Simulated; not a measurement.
# H_i (bond centre, by P) (−1) in a 54-atom cell of BP (F-43m), part 2 of 2

Aim: the structure, spin and electronic states of H_i (bond centre, by P) in BP (F-43m) with charge −1. The model is a cell of 54 host atoms with 1 H put in.

Plane-wave PAW DFT, r2SCAN and HSE06; relaxation and single points of a defect supercell at fixed charge in a uniform background.

So far. Step 2 (Relaxation, r2SCAN): Among the bonds that opened: P10–B35 1.96 to 2.89 Å.

In doubt: a hybrid run on one k-point (step 3), which bears on gaps, levels and energies.

## (3) Relaxation, HSE06

Level of this step: plane-wave PAW DFT, HSE06; relaxation of all atoms of a supercell at fixed charge in a uniform background; PAW set soft_1.

A change of functional changes the forces, most of all where a carrier localises, so the structure is relaxed again under HSE06.

The sampling is now one point at (¼, ¼, ¼).

Input file qm1.hrelax/input.yaml:

```yaml
crystal:
  checkpoint: "../qm1.relax.run"
  host: checkpoint
total_charge: -1
basis:
  ecutwfc: 420
  xc_grid: 2
hamiltonian:
  xc: hse06
  pseudopotentials: { kind: paw, paw: { folder: soft_1 } }
kpoints:
  mp_grid: { grid: [1, 1, 1], shift: [0.25, 0.25, 0.25] }
scf:
  occupations: { method: fixed }
  max_iter: 80
output:
  forces: true
  charged_corrections:
    epsilon: 9.31
    static_epsilon: 9.42
    defect_position: [0.291667, 0.625, 0.625]
relax:
  f_tol: 0.03
  max_steps: 40
  escape_saddle: false
checkpoint:
  write: "../qm1.hrelax.run"
  compress: false
  write_wavefunctions: true
  write_every: 100000
```

Command:

```bash
dft run input.yaml --threads 4 --pin off --max-ram 14131MiB --backend cpu --events-out ev --progress --plain --runs-dir out
```

Numbers of over 12 decimals in the logs are rounded to 6 here.

What it wrote:

```text
[...]
Warning: kpoints.mp_grid.shift: disabling space-group detection — at a shift other than 0 and half a step a hybrid functional's run that is held to the crystal's symmetry can end above its lowest state, and by default nothing tells of it, so the full k-mesh [...]
crystal.checkpoint: the structure is that of <dir>, a `relax` run, at its step 9: its result, under r2scan at a charge of -1 e; 55 atoms read, 0 with a starting moment; this deck's functional is hse06; no density is read with it (checkpoint.read); [...]
exact exchange: scf.exx.singularity resolves to wigner_seitz, which cuts the screened interaction at the faces of the exchange supercell's Wigner-Seitz cell, so that each pair interacts once, at the shortest of its separations (the periodic images that this [...]
[...]
davidson cushion auto → on  (no smearing: the cushion is to keep the highest requested band from converging to the state above it; pin scf.eigensolver.cushion to override)
Crystal: 55 atoms, lattice volume = 630.129 Å³
Basis set: ecut = 420 eV, 12339 PW (Γ), exchange–correlation on 144×144×144 points (8 copies of the dense FFT grid, shifted against one another)
Bands: 164, of which v1, the nominal top of the filled ones, is band 109 counted from 1 (108 counted from 0)
Symmetry: 1 space group operations
k-points: 1
[...]
SCF iter   1: F=—  HF=-24652.286160 eV  |F-HF|=—  |Δ(HF+E_count)|=         —  Δρ=9.64e-2  dr2=6.67e1  ethr=1.00e-1  ⟨swp⟩=7.0  Hψ=650  notcnv=0
[...]
SCF iter  13: F=-24631.217834 eV  HF=-24631.217834 eV  |F-HF|=1.21e-8  |Δ(HF+E_count)|=   6.91e-8  Δρ=2.39e-6  dr2=3.11e-8  ethr=5.78e-10  ⟨swp⟩=5.0  Hψ=429  notcnv=0  defer=1
SCF 1 converged in 13 iterations: F = -24631.217834 eV  dr2 = 3.11e-8
[...]
Exchange kernel: α = 0.2500, screened, ω = 0.2079 Å⁻¹, Wigner–Seitz truncation, v(0) = 835.3300 eV·Å³, q-mesh 1×1×1, nearest image of the exchange supercell L = 9.62 Å, pair-density grid 36×36×36, without the augmentation charges, whose exchange is taken in [...]
Frozen-core exchange: fock
[...]
SCF iter   9: F=-24650.110017 eV  HF=-24650.110018 eV  |F-HF|=1.16e-6  |Δ(HF+E_count)|=   2.50e-5  Δρ=1.53e-5  dr2=8.48e-6  ethr=3.40e-8  ⟨swp⟩=3.0  Hψ=373  notcnv=0
SCF 2 stopped early in 9 iterations: F = -24650.110017 eV  dr2 = 8.48e-6
  Residual-converged pass: ⟨swp⟩=4.0  Hψ=477  notcnv=0  max |occ|·‖R‖ = 5.8e-6 eV (tolerance 6.7e-6 eV)  dr2=8.49e-6  dr2_onsite=2.90e-8  max |Δocc| = 0.0e0
hybrid outer 1: dexx = +7.718e-2 eV, tail = 2.38e-5 eV
SCF iter   1: F=—  HF=-24650.109755 eV  |F-HF|=—  |Δ(HF+E_count)|=         —  Δρ=2.16e-5  dr2=4.31e-6  ethr=5.46e-8  ⟨swp⟩=5.0  Hψ=375  notcnv=0
[...]
SCF iter   4: F=-24650.109755 eV  HF=-24650.109755 eV  |F-HF|=7.13e-10  |Δ(HF+E_count)|=   5.45e-8  Δρ=1.14e-6  dr2=1.91e-8  ethr=5.06e-11  ⟨swp⟩=4.0  Hψ=430  notcnv=0
SCF 3 converged in 4 iterations: F = -24650.109755 eV  dr2 = 1.91e-8
[...]
hybrid outer 2: dexx = +1.585e-6 eV, tail = 3.91e-8 eV, Δε = 5.87e-4 eV (about 2.92e-5 eV left of the loop's levels), ΔF = 2.74e-3 eV/Å (tail 5.83e-4)
relax step   1: F+E_penalty+E_count = -24650.10975492 eV  Δ(F+E_penalty+E_count) = +0.000e0 eV  max|allowed force component| = 4.652e-1 eV/Å  Δτ_max = 0.0000 Å  (26 SCF iters, accepted)
[...]
relax step   2: F+E_penalty+E_count = -24650.15654832 eV  Δ(F+E_penalty+E_count) = -4.679e-2 eV  max|allowed force component| = 2.353e-1 eV/Å  Δτ_max = 0.0497 Å  (11 SCF iters, dr2 threshold 1.35e-5 eV, accepted)
relax step   3: F+E_penalty+E_count = -24650.17351865 eV  Δ(F+E_penalty+E_count) = -1.697e-2 eV  max|allowed force component| = 1.292e-1 eV/Å  Δτ_max = 0.0530 Å  (12 SCF iters, dr2 threshold 3.46e-6 eV, accepted)
relax step   4: F+E_penalty+E_count = -24650.17491870 eV  Δ(F+E_penalty+E_count) = -1.400e-3 eV  max|allowed force component| = 4.887e-2 eV/Å  Δτ_max = 0.0091 Å  (10 SCF iters, dr2 threshold 4.27e-6 eV, accepted)
[...]
relax step   5: F+E_penalty+E_count = -24650.17536101 eV  Δ(F+E_penalty+E_count) = -4.423e-4 eV  max|allowed force component| = 4.323e-3 eV/Å  Δτ_max = 0.0032 Å  (10 SCF iters, accepted)
hybrid SCF converged: 2 outer / 10 inner (+0 warm-up), last move |dexx| = 9.09e-9 eV, tail = 5.57e-8 eV
Stability not checked: this state was not tested for a lower state beside it, because the functional holds exact exchange (a hybrid, or Hartree-Fock), whose exchange loop this test does not read (fock_operator; see scf.lower_state_search)
Free energy (F): -24650.175361 eV
[...]
Internal energy: -24650.175361 eV  (E = F + TS)
E sigma→0 (E₀):  -24650.175361 eV
Fermi energy:    9.672185 eV
[...]
--- Forces (eV/Å), atoms counted from 1 ---
  atom   1  B      0.00060580    -0.00028998    -0.00029133
  atom   2  P      0.00000581    -0.00011774    -0.00013005
  [... 7 atoms left out ...]
  atom  10  P      0.00134137     0.00132426     0.00117164
  [... 1 atom left out ...]
  atom  12  P      0.00260331     0.00260543    -0.00148998
  [... 3 atoms left out ...]
  atom  16  P      0.00256978    -0.00150204     0.00259943
  atom  17  B      0.00070982     0.00182834     0.00184323
  [... 8 atoms left out ...]
  atom  26  P      0.00087596    -0.00014496     0.00066636
  [... 1 atom left out ...]
  atom  28  P     -0.00150736     0.00258381     0.00261128
  atom  29  B      0.00182387     0.00071189     0.00184096
  [... 3 atoms left out ...]
  atom  33  B      0.00182723     0.00182709     0.00073309
  [... 1 atom left out ...]
  atom  35  B     -0.00432579    -0.00432204    -0.00429982
  [... 19 atoms left out ...]
  atom  55  H      0.00030849     0.00031667     0.00030792
  max |Σ_I F_I| component: 1.65e-4 eV/Å
--- Charged-cell corrections in eV (Makov–Payne, q = -1.000 e, ε = 9.420) ---
[...]
E_corr1          = +0.257494  (monopole, q²α_M/2εL)
[...]
--- Band table (eV) ---
[...]
guard bands above this table: 15 of the run's 164 bands. The solve was not asked for them (output.publish_guard_bands: true or output.eigenvalues: true publishes all)
--- Relaxed structure (5 steps of the walk, 5 accepted, 0 SCFs on fresh bases) ---
  F+E_penalty+E_count = -24650.17536101 eV   max|allowed force component| = 4.323e-3 eV/Å
  atoms:
    - { symbol: B, position: [0.000598, 0.000649, 0.001031] }
    - { symbol: P, position: [0.250429, 0.249992, 0.250374] }
    [... 7 atoms left out ...]
    - { symbol: P, position: [0.216594, 0.550567, 0.550948] }
    [... 1 atom left out ...]
    - { symbol: P, position: [0.251449, 0.585422, 0.919021] }
    [... 3 atoms left out ...]
    - { symbol: P, position: [0.251449, 0.918639, 0.585805] }
    - { symbol: B, position: [-0.008645, 0.668022, 0.668404] }
    [... 8 atoms left out ...]
    - { symbol: P, position: [0.582333, 0.584000, 0.251308] }
    [... 1 atom left out ...]
    - { symbol: P, position: [0.584665, 0.585422, 0.585805] }
    - { symbol: B, position: [0.334049, 0.325328, 0.668404] }
    [... 3 atoms left out ...]
    - { symbol: B, position: [0.334049, 0.668022, 0.325710] }
    [... 1 atom left out ...]
    - { symbol: B, position: [0.342860, 0.676834, 0.677216] }
    [... 19 atoms left out ...]
    - { symbol: H, position: [0.293040, 0.627015, 0.627396] }
```

The job ended after 5.1 min (4 threads of Arm Neoverse V1, shared host; peak memory 1.4 GiB).

Relaxation path:

```tsv
step	energy less that of the first step (eV)	largest force component (eV/Å)
1	0.0000	0.4652
2	-0.0468	0.2353
3	-0.0638	0.1292
4	-0.0652	0.0489
5	-0.0656	0.0043
```

The atoms that moved most (Å):

```tsv
atom	dx	dy	dz	length
P10	-0.061	-0.061	-0.061	0.105
B35	-0.014	-0.014	-0.013	0.023
B31	-0.001	-0.001	0.014	0.014
B23	-0.001	0.014	-0.001	0.014
B53	0.014	-0.001	-0.001	0.014
H55	-0.007	-0.007	-0.007	0.013
B41	0.006	0.006	0.004	0.010
B49	0.006	0.004	0.006	0.010
```

The largest force component ends at 0.0043 eV/Å, within the tolerance of 0.03 eV/Å. The energy fell by 0.07 eV.

Neighbours of H55 at the end:

```tsv
atom	distance (Å)
B35	1.174
P10	1.802
P16	2.472
P28	2.472
P12	2.472
B17	2.570
B33	2.570
B29	2.570
```

## (4) Levels and charges at this geometry

Defect states can disperse in a cell of this size, so the energy is taken again at a 2×2×2 shifted mesh, on the relaxed structure. This run also reports how far each state near the gap is spread.

The sampling is now a 2×2×2 shifted mesh.

Input file qm1.hyb/input.yaml:

```yaml
crystal:
  checkpoint: "../qm1.hrelax.run"
  host: checkpoint
total_charge: -1
basis:
  ecutwfc: 420
  xc_grid: 2
hamiltonian:
  xc: hse06
  pseudopotentials: { kind: paw, paw: { folder: soft_1 } }
kpoints:
  mp_grid: { grid: [2, 2, 2], shift: [0.5, 0.5, 0.5] }
scf:
  occupations: { method: fixed }
  max_iter: 80
output:
  forces: true
  charged_corrections:
    epsilon: 9.31
    static_epsilon: 9.42
    defect_position: [0.291667, 0.625, 0.625]
  eigenvalues: true
  eigenstates: { localisation: true }
  populations: true
checkpoint:
  read: "../qm1.hrelax.run"
  write: "../qm1.hyb.run"
  compress: false
  write_wavefunctions: false
  write_every: 100000
```

What it wrote:

```text
[...]
Warning: the atoms were moved onto the symmetric positions of the space group found under crystal.symmetry.tolerance 1.0e-5 (fractional; [...]
Warning: checkpoint.read: the run can stay near the saved state's solution: 1 site(s) moved relative to the saved geometry (max |Δs| = 1.017e-6 fractional); [...]
[...]
Crystal: 55 atoms, lattice volume = 630.129 Å³
Basis set: ecut = 420 eV, 12339 PW (Γ), exchange–correlation on 144×144×144 points (8 copies of the dense FFT grid, shifted against one another)
Bands: 164, of which v1, the nominal top of the filled ones, is band 109 counted from 1 (108 counted from 0)
Symmetry: 6 space group operations
[...]
k-points: 2 of 8 (time reversal used)
[...]
SCF iter   6: F=-24638.697836 eV  HF=-24638.697851 eV  |F-HF|=1.53e-5  |Δ(HF+E_count)|=   8.21e-5  Δρ=8.44e-5  dr2=4.53e-5  ethr=2.41e-7  ⟨swp⟩=3.5  Hψ=861  notcnv=0
SCF 1 stopped early in 6 iterations: F = -24638.697836 eV  dr2 = 4.53e-5
[...]
[... 1 atom left out ...]
  atom  35  B     -0.10712260    -0.10712260    -0.10712260
  [... 19 atoms left out ...]
  atom  55  H      0.02350181     0.02350181     0.02350181
  max |Σ_I F_I| component: 6.21e-5 eV/Å
--- Charged-cell corrections in eV (Makov–Payne, q = -1.000 e, ε = 9.310 of the electrons, 9.420 with the ions) ---
[...]
E_corr1          = +0.260537  (monopole, q²α_M/2εL)
  F Makov-Payne    = n/a  (the rows are of the electrons' constant alone; dft place-levels tells what screens the charge)
[...]
--- Band table (eV) ---
[...]
--- Löwdin populations: 55 sites ---
  site symbol       q [e]
     0      B      3.6464
     1      P      4.3168
  [... 7 atoms left out ...]
     9      P      4.5607
  [... 1 atom left out ...]
    11      P      4.2850
  [... 3 atoms left out ...]
    15      P      4.2850
    16      B      3.6754
  [... 8 atoms left out ...]
    25      P      4.3089
  [... 1 atom left out ...]
    27      P      4.2850
    28      B      3.6754
  [... 3 atoms left out ...]
    32      B      3.6754
  [... 1 atom left out ...]
    34      B      3.6876
  [... 19 atoms left out ...]
    54      H      0.9530
  spilling = 0.008528 (of n_electrons = 218.000000)
[key lines of the parts left out:]
Free energy (F): -24657.104132 eV
Fermi energy:    9.993461 eV
```

It took 3.6 min on 4 threads; peak memory 4.6 GiB; 13 min of CPU time.

Reading the cycles: dr2 is the Hartree energy of the density residual (eV), the measure of convergence; HF is the Harris–Foulkes estimate of the energy, which meets the free energy F at convergence.

Under HSE06 at a 2×2×2 shifted mesh the largest force component on this structure is 0.35 eV/Å, so it isn't at rest in these settings.

From eigenstates.tsv, first k-point; energies on the run's zero. The participation number counts the atoms that a state is spread over, of 55; bands count from 0.

```tsv
spin	band	energy (eV)	occupation	participation	largest share on	share
both	103	7.609	2.00	46.7	P4	0.04
both	104	7.609	2.00	46.7	B17	0.03
both	105	7.830	2.00	54.4	H55	0.03
both	106	8.547	2.00	52.6	B53	0.03
both	107	8.547	2.00	52.6	B23	0.03
both	108	9.673	2.00	10.0	P10	0.28
both	109	11.196	0.00	53.6	P38	0.02
both	110	11.196	0.00	53.6	P38	0.02
both	111	11.283	0.00	50.7	P38	0.03
both	112	11.559	0.00	51.0	P18	0.03
both	113	11.559	0.00	51.0	P40	0.03
```

Under HSE06 at the first k-point of a 2×2×2 shifted mesh, the highest filled state is spread over 10 of 55 atoms, and the lowest empty one, 1.52 eV above it, is spread over 54 of 55 atoms.

Löwdin populations of the atoms near the centre, and their excess over far atoms of the same element, which can also hold differences between inequivalent host sites (the log counts sites from 0):

```tsv
atom	distance from the centre (Å)	electrons	excess
H55	0.05	0.953	-
B35	1.22	3.688	0.034
P10	1.76	4.561	0.258
P28	2.50	4.285	-0.018
P16	2.50	4.285	-0.018
P12	2.51	4.285	-0.018
B33	2.54	3.675	0.021
B29	2.54	3.675	0.021
```

From the caveats of place-levels on the HSE06 run of this state at a 2×2×2 shifted mesh, each cut to its opening words:

- charge −1: how wide its charge is, is not read beside other atoms or cores, and a band state would take no correction
- charge −1: the host's ions (past the first shell or, of a walk that freed a part, those that it held) aren't shown at rest: they stand up to 0.080 Å off their sites, 6.93 [...]

## (5) Results

- charge: −1
- total moment: none, the run has no spin polarisation
- energy gained in the first finished relaxation of this state as set up: 6.66 eV, from the start as set up
- largest displacement from the places given at the start (HSE06): 0.78 Å, counted against the far atoms
- neighbours of H55 (HSE06): B 1.17, P 1.80, P 2.47, P 2.47, P 2.47, B 2.57, B 2.57, B 2.57 Å
- correction by place-levels, image charge and alignment (HSE06): 0.24 eV
- highest filled state at the first k-point: spread over 10 of 55 atoms
- lowest empty state at the first k-point: 1.52 eV above it, spread over 54 of 55 atoms

What this shows: At charge −1 the cell relaxes by 6.66 eV from its start (a figure that depends in part on that start) in its first finished relaxation; after the last one (HSE06) atoms stand up to 0.78 Å from the places given at the start; at the first k-point the highest filled state is spread over 10 of 55 atoms and the lowest empty one lies 1.52 eV above it. place-levels (HSE06) holds charge −1 at 0 μB, and puts (0/−1) at 1.82 eV above the valence top, with a gap of 1.87 eV. The energy fell by 6.661 eV from the randomly displaced start; against the sites as typed, P10 ends farthest off, by 0.67 Å, once the mean shift is taken out. Under HSE06, from the first step to the last the energy fell by 0.066 eV, and the largest move was 0.11 Å (P10). What this leaves open: force components of up to 0.35 eV/Å remain in a run at the final settings.

[Logs are printed without paths, hosts, clocks, repeated set-up lines and the standing remarks that a program may print on its own settings, such as how far it seeks lower states.]

[Hosts, paths, dates, database ids (printed as entryN), source tags and the programs' standing remarks are cut or masked in the printed files.]

[A defect's name tells the site on which it was built; relaxed atoms can leave that site.]

[For some hosts the program warned that the k-mesh of the response run may be too coarse for force constants and the static dielectric constant; such warnings are not shown here.]
